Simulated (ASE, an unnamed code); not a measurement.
## A ladder of settings on Na3PrB2O6 (P2_1/c) (96 atoms)

Aim: see how far forces, energy, pressure and gap of Na3PrB2O6 (P2_1/c) (96 atoms) move when the settings change, and what each change costs. A setting counts as converged where the r.m.s. difference of forces stays under 1 % of the r.m.s. force.

Method: Kohn-Sham DFT, PBE, PAW (set soft_2), plane waves, in the unnamed code.

Most raw output is cut from this account.

In doubt: a part-filled 4f shell, where there is one, can sit in one of many states, so energies may not be the lowest and differences between runs may mislead; derivatives with an open 4f shell can jump between states, which bears on forces and vibrations.

### Step 1. The starting structure

The cell holds 96 atoms: 24 Na, 8 Pr, 16 B and 48 O. Its edges and angles: a = 13.267 Å, b = 8.828 Å, c = 12.124 Å, α = 90.0°, β = 122.2°, γ = 90.0°. It derives from Na3PrB2O6 (P2_1/c), repeated 2×1×1. Na3PrB2O6, space group P2_1/c, structure from the Crystallography Open Database, 2 x 1 x 1 conventional cells; every coordinate displaced by a Gaussian of 0.04 Å.

Limits known from the start: Without a Hubbard term or exact exchange, open shells on Pr are likely too delocalised. Spin–orbit coupling is left out, which matters for the levels of the heavy elements.

### Step 2. Plane-wave single point

The first run fixes the reference, at a cutoff of 420 eV.

input.yaml reads:

```yaml
crystal:
  lattice:
    - [13.2672, 0.0, 0.0]
    - [0.0, 8.8279, 0.0]
    - [-6.46559, 0.0, 10.25551]
  atoms:
    - { symbol: Na, position: [0.45747, 0.81055, 0.89892] }
    - { symbol: Na, position: [0.04315, 0.31098, 0.60487] }
    - { symbol: Na, position: [0.03068, 0.1919, 0.09037] }
    - { symbol: Na, position: [0.45744, 0.682, 0.3901] }
    - { symbol: Na, position: [0.34653, 0.2379, 0.65965] }
    - { symbol: Na, position: [0.15764, 0.73481, 0.84303] }
    - { symbol: Na, position: [0.15842, 0.76397, 0.34012] }
    - { symbol: Na, position: [0.34174, 0.26052, 0.16074] }
    - { symbol: Na, position: [0.05921, 0.43729, 0.88934] }
    - { symbol: Na, position: [0.44072, 0.93568, 0.60134] }
    - { symbol: Na, position: [0.4464, 0.56611, 0.10761] }
    - { symbol: Na, position: [0.06311, 0.06116, 0.39168] }
    - { symbol: Pr, position: [0.23614, 0.60784, 0.64349], spin: -2.0 }
    - { symbol: Pr, position: [0.25897, 0.11645, 0.85859], spin: -2.0 }
    - { symbol: Pr, position: [0.25654, 0.39006, 0.35416], spin: 2.0 }
    - { symbol: Pr, position: [0.24128, 0.88094, 0.14448], spin: -2.0 }
    - { symbol: B, position: [0.46165, 0.59954, 0.64167] }
    - { symbol: B, position: [0.04883, 0.09112, 0.85943] }
    - { symbol: B, position: [0.04257, 0.39852, 0.35866] }
    - { symbol: B, position: [0.46161, 0.89831, 0.14099] }
    - { symbol: B, position: [0.32131, 0.07197, 0.3813] }
    - { symbol: B, position: [0.18533, 0.56463, 0.12384] }
    - { symbol: B, position: [0.18039, 0.93605, 0.62022] }
    - { symbol: B, position: [0.31115, 0.4317, 0.8705] }
    - { symbol: O, position: [0.25182, 0.36028, 0.74968] }
    - { symbol: O, position: [0.24404, 0.86603, 0.74986] }
    - { symbol: O, position: [0.24387, 0.64515, 0.24661] }
    - { symbol: O, position: [0.25637, 0.13811, 0.25363] }
    - { symbol: O, position: [0.33374, 0.14265, 0.48212] }
    - { symbol: O, position: [0.16064, 0.65199, 0.0243] }
    - { symbol: O, position: [0.16284, 0.84343, 0.51516] }
    - { symbol: O, position: [0.33982, 0.35424, 0.98201] }
    - { symbol: O, position: [0.14851, 0.41243, 0.11267] }
    - { symbol: O, position: [0.3517, 0.917, 0.39057] }
    - { symbol: O, position: [0.35267, 0.58364, 0.89416] }
    - { symbol: O, position: [0.14701, 0.07317, 0.61206] }
    - { symbol: O, position: [0.44529, 0.71679, 0.70947] }
    - { symbol: O, position: [0.06409, 0.21073, 0.79494] }
    - { symbol: O, position: [0.06252, 0.28652, 0.2991] }
    - { symbol: O, position: [0.43959, 0.79442, 0.20168] }
    - { symbol: O, position: [0.05593, 0.60633, 0.62938] }
    - { symbol: O, position: [0.44291, 0.10135, 0.87051] }
    - { symbol: O, position: [0.44562, 0.401, 0.36802] }
    - { symbol: O, position: [0.05953, 0.90062, 0.13448] }
    - { symbol: O, position: [0.37263, 0.47503, 0.58148] }
    - { symbol: O, position: [0.12696, 0.98703, 0.91089] }
    - { symbol: O, position: [0.12784, 0.51949, 0.41545] }
    - { symbol: O, position: [0.38275, 0.01155, 0.08522] }
    - { symbol: Na, position: [0.95932, 0.81428, 0.89871] }
    - { symbol: Na, position: [0.5424, 0.30561, 0.60324] }
    - { symbol: Na, position: [0.5452, 0.18325, 0.11081] }
    - { symbol: Na, position: [0.95817, 0.69183, 0.3926] }
    - { symbol: Na, position: [0.84387, 0.23113, 0.65455] }
    - { symbol: Na, position: [0.66187, 0.73452, 0.84389] }
    - { symbol: Na, position: [0.66085, 0.76024, 0.3456] }
    - { symbol: Na, position: [0.83962, 0.26052, 0.15711] }
    - { symbol: Na, position: [0.55433, 0.4295, 0.8923] }
    - { symbol: Na, position: [0.94184, 0.93302, 0.60006] }
    - { symbol: Na, position: [0.9434, 0.56573, 0.09999] }
    - { symbol: Na, position: [0.56116, 0.06539, 0.39316] }
    - { symbol: Pr, position: [0.73794, 0.60656, 0.63953], spin: -2.0 }
    - { symbol: Pr, position: [0.75612, 0.1118, 0.85275], spin: -2.0 }
    - { symbol: Pr, position: [0.75839, 0.39418, 0.3534], spin: 2.0 }
    - { symbol: Pr, position: [0.74159, 0.88536, 0.14355], spin: 2.0 }
    - { symbol: B, position: [0.96339, 0.59853, 0.64436] }
    - { symbol: B, position: [0.54055, 0.10295, 0.85995] }
    - { symbol: B, position: [0.53858, 0.39517, 0.3636] }
    - { symbol: B, position: [0.96285, 0.9006, 0.14027] }
    - { symbol: B, position: [0.80804, 0.07033, 0.37231] }
    - { symbol: B, position: [0.68407, 0.56527, 0.12289] }
    - { symbol: B, position: [0.69252, 0.93664, 0.63185] }
    - { symbol: B, position: [0.81816, 0.4309, 0.87395] }
    - { symbol: O, position: [0.75905, 0.36815, 0.76041] }
    - { symbol: O, position: [0.74367, 0.86642, 0.7499] }
    - { symbol: O, position: [0.74645, 0.63783, 0.25188] }
    - { symbol: O, position: [0.7545, 0.12843, 0.25074] }
    - { symbol: O, position: [0.84144, 0.15861, 0.47618] }
    - { symbol: O, position: [0.66267, 0.65263, 0.01464] }
    [... 12 atom lines left out ...]
    - { symbol: O, position: [0.94672, 0.40361, 0.36855] }
    - { symbol: O, position: [0.55433, 0.90628, 0.12904] }
    - { symbol: O, position: [0.87836, 0.47304, 0.58889] }
    - { symbol: O, position: [0.62236, 0.98797, 0.91227] }
    - { symbol: O, position: [0.62931, 0.51813, 0.42097] }
    - { symbol: O, position: [0.87382, 0.0116, 0.08621] }
magnetization:
  spin_polarized: true
kpoints:
  mp_grid: { grid: [1, 2, 1] }
hamiltonian:
  xc: pbe
scf:
  occupations: { method: fermi_dirac, width: 0.05 }
  lower_state_search: "off"
output:
  forces: true
  stress: true
  populations: intrinsic
  dos:
    method: { smearing: { sigma: 0.08 } }
    de: 0.1
    projected: { site_lists: { B: [B], Na: [Na], O: [O], Pr: [Pr] } }
  eigenvalues: true
  write_density: true
  write_potential: true
  volumetric_format: npy
```

Run with:

```sh
$ dft run input.yaml --threads 8 --pin off --max-ram 15872MiB --backend cpu --events-out ev --progress --plain --runs-dir out
```

Elapsed: 14 min, on 8 threads of AMD EPYC 9R45, shared host; peak memory 11 GiB.

The program notes that starting moments were not kept.

Read from the output:

| Property | Result |
| --- | --- |
| free energy | -120992.6883 eV |
| free energy per atom | -1260.3405 eV/atom |
| SCF cycles | 86 |
| pressure | 3.295 GPa |
| r.m.s. force component | 1.219 eV/Å |
| longest force | 6.214 eV/Å |
| Fermi energy | 7.907 eV |
| spacing of highest filled and lowest empty level | 0.2521 eV |
| levels partly filled by over 2 per cent | 26 |
| total moment | 0.01058 μB |
| absolute moment | 16.65 μB |

The r.m.s. force component of 1.2 eV/Å and the pressure of 3.3 GPa set the scale for the differences below.

### Step 3. Dispersion D4

Semilocal functionals miss long-range dispersion, so a term for it is added. Such a term doesn't depend on the density, so the levels stay.

This step: Kohn-Sham DFT, PBE+D4, PAW (set soft_2), plane waves (unnamed code).

input.yaml, the sections that differ from step 2:

```yaml
hamiltonian:
  xc: pbe
  dispersion: d4
output:
  forces: true
  stress: true
  populations: true
  dos:
    method: { smearing: { sigma: 0.1 } }
    de: 0.1
    projected: { site_lists: { B: [B], Na: [Na], O: [O], Pr: [Pr] } }
  eigenvalues: true
# crystal, magnetization, kpoints, scf: as in step 2
```

Wall time 14 min (8 threads); peak memory 11 GiB; 1.8 h of CPU time.

Forces differ from the reference by 8.7 meV/Å r.m.s., 0.71 % of their size; the pressure by -1.6 GPa.

### Step 4. Functional RPBE

This functional strengthens the gradient correction of exchange, which tends to weaken binding against PBE.

This step: Kohn-Sham DFT, RPBE, PAW (set soft_2), plane waves (unnamed code).

input.yaml: that of step 3 with these lines changed.

```diff
@@ -12,4 +12,3 @@
 hamiltonian:
-  xc: pbe
-  dispersion: d4
+  xc: rpbe
 scf:
@@ -22,3 +21,3 @@
   dos:
-    method: { smearing: { sigma: 0.1 } }
+    method: { smearing: { sigma: 0.15 } }
     de: 0.1
```

Wall time 11 min (8 threads); peak memory 11 GiB; 86 min of CPU time.

Forces differ from the reference by 62 meV/Å r.m.s., 5.1 % of their size; the pressure by +3.4 GPa and the level spacing by +0.014 eV. The magnetic state differs (moment -0.1 against 0.0 μB, single sites by up to 3.9 μB), so this needn't be the setting's effect alone.

### Step 5. Γ point alone

Γ alone is the cheapest sampling; it is sound only if the cell is large enough.

This step: Kohn-Sham DFT, PBE, PAW (set soft_2), plane waves (unnamed code).

input.yaml: that of step 4 with these lines changed.

```diff
@@ -10,5 +10,5 @@
 kpoints:
-  mp_grid: { grid: [1, 2, 1] }
+  mp_grid: { grid: [1, 1, 1] }
 hamiltonian:
-  xc: rpbe
+  xc: pbe
 scf:
@@ -21,3 +21,3 @@
   dos:
-    method: { smearing: { sigma: 0.15 } }
+    method: { smearing: { sigma: 0.1 } }
     de: 0.1
```

The job ended after 3.3 min (8 threads; peak memory 3.8 GiB; 24 min of CPU time).

Forces differ from the reference by 18 meV/Å r.m.s., 1.4 % of their size; the energy by +0.53 meV/atom. The magnetic state differs (moment -4.0 against 0.0 μB, single sites by up to 3.8 μB), so this needn't be the setting's effect alone.

### Step 6. Cost against change

Each row is set against the plane-wave reference (Kohn-Sham DFT, PBE, PAW (set soft_2), plane waves; r.m.s. force component 1.22 eV/Å). Energies are set beside the reference only for runs with its functional, potentials and electron count. Times are for 8 threads of AMD EPYC 9R45, shared host. The reference's time includes grids, which some other runs skip.

| run | Δ force, r.m.s. (meV/Å) | share of r.m.s. force (%) | Δ energy (meV/atom) | Δ pressure (GPa) | Δ gap (eV) | cycles | time | host memory (GiB) | moment (μB) |
| --- | --- | --- | --- | --- | --- | --- | --- | --- | --- |
| reference | - | - | - | - | - | 86 | 14 min | 11 | 0.0 |
| dispersion D4 | 8.68 | 0.713 | - | -1.60 | 0 | 86 | 14 min | 11 | 0.0 |
| functional RPBE † | 61.6 | 5.06 | - | 3.36 | 0.0137 | 75 | 11 min | 11 | -0.1 |
| Γ point alone † | 17.5 | 1.44 | 0.526 | -0.0064 | 0.0032 | 86 | 3.3 min | 3.8 | -4.0 |

† The run ended on another magnetic state or by a fallback minimiser, so its differences needn't be the setting's alone.

### Step 7. What the reference run shows

The comparisons rest on this run, so its electronic structure is set out here.

Neighbours are counted within 2.88 Å (O-Na), 1.83 Å (O-B), 3.15 Å (O-Pr), 3.21 Å (B-Pr).

Length of the force by element and coordination:

| element | coordination | atoms | mean length of the force (eV/Å) | spread | least | most |
| --- | --- | --- | --- | --- | --- | --- |
| B | all | 16 | 3.04 | 1.51 | 1.11 | 6.21 |
| B | 4 | 8 | 2.98 | 1.81 | 1.11 | 6.21 |
| B | 5 | 8 | 3.11 | 1.14 | 1.73 | 5.32 |
| Na | all | 24 | 0.241 | 0.106 | 0.0436 | 0.563 |
| Na | 3 | 8 | 0.255 | 0.135 | 0.0886 | 0.563 |
| Na | 6 | 8 | 0.221 | 0.0823 | 0.0851 | 0.323 |
| Na | 7 | 8 | 0.247 | 0.089 | 0.0436 | 0.350 |
| O | all | 48 | 1.81 | 1.27 | 0.357 | 5.24 |
| Pr | all | 8 | 0.866 | 0.421 | 0.245 | 1.50 |

Intrinsic-atomic-orbital charges by element and coordination:

| element | coordination | atoms | mean charge (e) | spread | least | most |
| --- | --- | --- | --- | --- | --- | --- |
| B | all | 16 | 0.426 | 0.0193 | 0.401 | 0.457 |
| B | 4 | 8 | 0.408 | 0.004 | 0.401 | 0.414 |
| B | 5 | 8 | 0.445 | 0.008 | 0.430 | 0.457 |
| Na | all | 24 | 0.811 | 0.0086 | 0.799 | 0.828 |
| Na | 3 | 8 | 0.823 | 0.0029 | 0.818 | 0.828 |
| Na | 6 | 8 | 0.803 | 0.0027 | 0.799 | 0.807 |
| Na | 7 | 8 | 0.807 | 0.0017 | 0.805 | 0.810 |
| O | all | 48 | -0.674 | 0.0503 | -0.752 | -0.576 |
| Pr | all | 8 | 0.755 | 0.0091 | 0.741 | 0.766 |

Magnetic moments by element and coordination:

| element | coordination | atoms | mean moment (μB) | spread | least | most |
| --- | --- | --- | --- | --- | --- | --- |
| B | all | 16 | 0 | 2.0e-4 | -3.0e-4 | 5.0e-4 |
| B | 4 | 8 | 0 | 2.0e-4 | -3.0e-4 | 5.0e-4 |
| B | 5 | 8 | 0 | 1.0e-4 | -2.0e-4 | 2.0e-4 |
| Na | all | 24 | 0 | 1.0e-4 | -2.0e-4 | 2.0e-4 |
| Na | 3 | 8 | 0 | 1.0e-4 | -1.0e-4 | 1.0e-4 |
| Na | 6 | 8 | 0 | 1.0e-4 | -2.0e-4 | 2.0e-4 |
| Na | 7 | 8 | 0 | 1.0e-4 | -2.0e-4 | 2.0e-4 |
| O | all | 48 | 0 | 0.0042 | -0.0063 | 0.0077 |
| Pr | all | 8 | 0.0078 | 1.90 | -1.92 | 1.94 |

States in the cell by windows of 1 eV, zero at the Fermi level; the larger projections on atomic orbitals stand beside the total:

| from (eV) | to (eV) | total up | total down | O p | Pr f | Pr d | B p |
| --- | --- | --- | --- | --- | --- | --- | --- |
| -14 | -9 | 0.0 | 0.0 | 0.0 | 0.0 | 0.0 | 0.0 |
| -9 | -8 | 6.3 | 6.4 | 9.0 | 0.1 | 0.5 | 0.1 |
| -8 | -7 | 20.6 | 20.5 | 29.2 | 0.2 | 2.0 | 3.2 |
| -7 | -6 | 34.7 | 34.7 | 48.7 | 0.6 | 2.3 | 12.6 |
| -6 | -5 | 2.3 | 2.4 | 3.2 | 0.0 | 0.1 | 1.3 |
| -5 | -4 | 29.8 | 29.8 | 52.6 | 0.6 | 2.8 | 0.4 |
| -4 | -3 | 42.7 | 42.8 | 79.3 | 1.5 | 1.8 | 0.3 |
| -3 | -2 | 7.5 | 7.4 | 13.8 | 0.4 | 0.4 | 0.0 |
| -2 | -1 | 0.0 | 0.0 | 0.0 | 0.0 | 0.0 | 0.0 |
| -1 | 0 | 8.1 | 8.2 | 0.4 | 15.7 | 0.0 | 0.0 |
| 0 | 1 | 19.8 | 19.6 | 1.2 | 37.3 | 0.2 | 0.1 |
| 1 | 2 | 23.4 | 24.1 | 1.2 | 42.7 | 0.4 | 0.2 |
| 2 | 3 | 12.5 | 11.6 | 1.6 | 11.4 | 3.7 | 0.9 |
| 3 | 4 | 18.6 | 18.7 | 4.7 | 0.3 | 16.4 | 4.6 |
| 4 | 5 | 20.9 | 21.1 | 6.3 | 0.2 | 15.7 | 9.4 |

The curve was stored every 0.100 eV, coarse against its broadening of 0.08 eV, so these counts are rough.

Between -26 and -14 eV lie 288 more states.

The stored curve holds about 592 of the 656 electrons; the rest, give or take the few that broadening carries across the Fermi level, lie in deeper levels below its range.

The levels nearest the highest filled one (over half full), pooled over k-points and spins:

| level less the highest filled one (eV) | occupation |
| --- | --- |
| -0.0121 | 0.95 |
| -0.0117 | 0.949 |
| -0.0047 | 0.942 |
| -0.0039 | 0.941 |
| -0.0019 | 0.939 |
| 0 | 0.937 |
| 0.252 | 0.088 |
| 0.253 | 0.087 |
| 0.253 | 0.087 |
| 0.253 | 0.086 |
| 0.258 | 0.079 |
| 0.260 | 0.076 |

Spin density in the ac plane at fractional y = 0.412, with atoms of Pr and B and O and Na within 0.2 Å of it.

Values in e/Å³, 13 rows by 16 columns, each cell a mean:
```
0.0 0.0 0.0 0.0 0.0 0.0 0.0 0.0 0.0 0.0 0.0 0.0 0.0 0.0 0.0 0.0
0.0 0.0 0.0 0.0 0.0 0.0 0.0 0.0 0.0 0.0 0.0 0.0 0.0 0.0 0.0 0.0
0.0 0.0 0.0 0.0 0.0 0.0 0.0 0.0 0.0 0.0 0.0 0.0 0.0 0.0 0.0 0.0
0.0 0.0 0.0 0.0 0.0 0.0 0.0 0.0 0.0 0.0 0.0 0.0 0.0 0.0 0.0 0.0
0.0 0.0 0.0 0.0 0.0 0.0 0.0 0.0 0.0 0.0 0.0 0.0 0.0 0.0 0.0 0.0
0.0 0.0 0.0 0.0 0.0 0.0 0.0 0.0 0.0 0.0 0.0 0.0 0.0 0.0 0.0 0.0
0.0 0.0 0.0 0.0 0.0 0.0 0.0 0.0 0.0 0.0 0.0 0.0 0.0 0.0 0.0 0.0
0.0 0.0 0.0 0.1 0.6 0.1 0.0 0.0 0.0 0.0 0.0 0.1 0.6 0.1 0.0 0.0
0.0 0.0 0.0 0.7 1.3 0.0 0.0 0.0 0.0 0.0 0.0 0.7 1.5 0.0 0.0 0.0
0.0 0.0 0.0 0.1 0.0 0.0 0.0 0.0 0.0 0.0 0.0 0.1 0.0 0.0 0.0 0.0
0.0 0.0 0.0 0.0 0.0 0.0 0.0 0.0 0.0 0.0 0.0 0.0 0.0 0.0 0.0 0.0
0.0 0.0 0.0 0.0 0.0 0.0 0.0 0.0 0.0 0.0 0.0 0.0 0.0 0.0 0.0 0.0
0.0 0.0 0.0 0.0 0.0 0.0 0.0 0.0 0.0 0.0 0.0 0.0 0.0 0.0 0.0 0.0
```
Columns run along a (13.3 Å), rows up along c (12.1 Å). Atoms in or near the plane, at fractional coordinates: Pr at (0.26, 0.35), B at (0.04, 0.36), B at (0.31, 0.87), O at (0.15, 0.11), O at (0.45, 0.37), Na at (0.55, 0.89), Pr at (0.76, 0.35), B at (0.54, 0.36), B at (0.82, 0.87), O at (0.65, 0.11), O at (0.95, 0.37).

Electrostatic potential energy in the ac plane at fractional y = 0.412, with atoms of Pr and B and O and Na within 0.2 Å of it. With pseudopotentials it is smooth inside the atoms' cores, unlike the true potential.

Ten even steps from '0' (-42 eV) to '9' (11 eV), each cell a mean:
```
9988899999964589999988889999985589999
8632689999864689999731489999975468999
6101799998500489997200589999830058998
5247999997103799986336899998511489998
8889999986468999988889999997436999998
9999999963389999999999999983248999999
9999999854799999999999999975689999999
9999999999999999999999999999999999999
9889999999999999999999999999999998999
8889999999999657999889999999999855899
9999999999998679999999999999999768999
9999999999999999999999999999999999999
9999999999878899999999999999887889999
8877899975324789866866799986423689976
4203898620003785102201799851001588301
1016887201016872022005898500103784114
4479985100268986776579997400147997677
8999987556899999999999998645789999999
9999998889999999999999999888999999999
9999987799999999999999997689999999999
9999611499999999999999941169999999999
9997202799999999999999511499999999999
9998569999999999999999767999999999999
9999999999997689999999999999998689999
```
Columns run along a (13.3 Å; values clipped at the 3rd and 97th percentile), rows up along c (12.1 Å). Atoms in or near the plane, at fractional coordinates: Pr at (0.26, 0.35), B at (0.04, 0.36), B at (0.31, 0.87), O at (0.15, 0.11), O at (0.45, 0.37), Na at (0.55, 0.89), Pr at (0.76, 0.35), B at (0.54, 0.36), B at (0.82, 0.87), O at (0.65, 0.11), O at (0.95, 0.37).

Mean intrinsic-atomic-orbital charges: B +0.43, Na +0.81, O -0.67, Pr +0.76 e. The cell holds a total moment of 0.0106 μB, from site moments of up to 1.9 μB that point both ways; no search proves this magnetic order the lowest. Within 0.4 eV of the Fermi level the largest share is Pr f (96 % of the projected weight).

(Part 1 of 2 ends here.)

[Logs are printed without paths, hosts, clocks, repeated set-up lines and the standing remarks that a program may print on its own settings, such as how far it seeks lower states.]

[Hosts, paths, dates, database ids (printed as entryN), source tags and the programs' standing remarks are cut or masked in the printed files.]
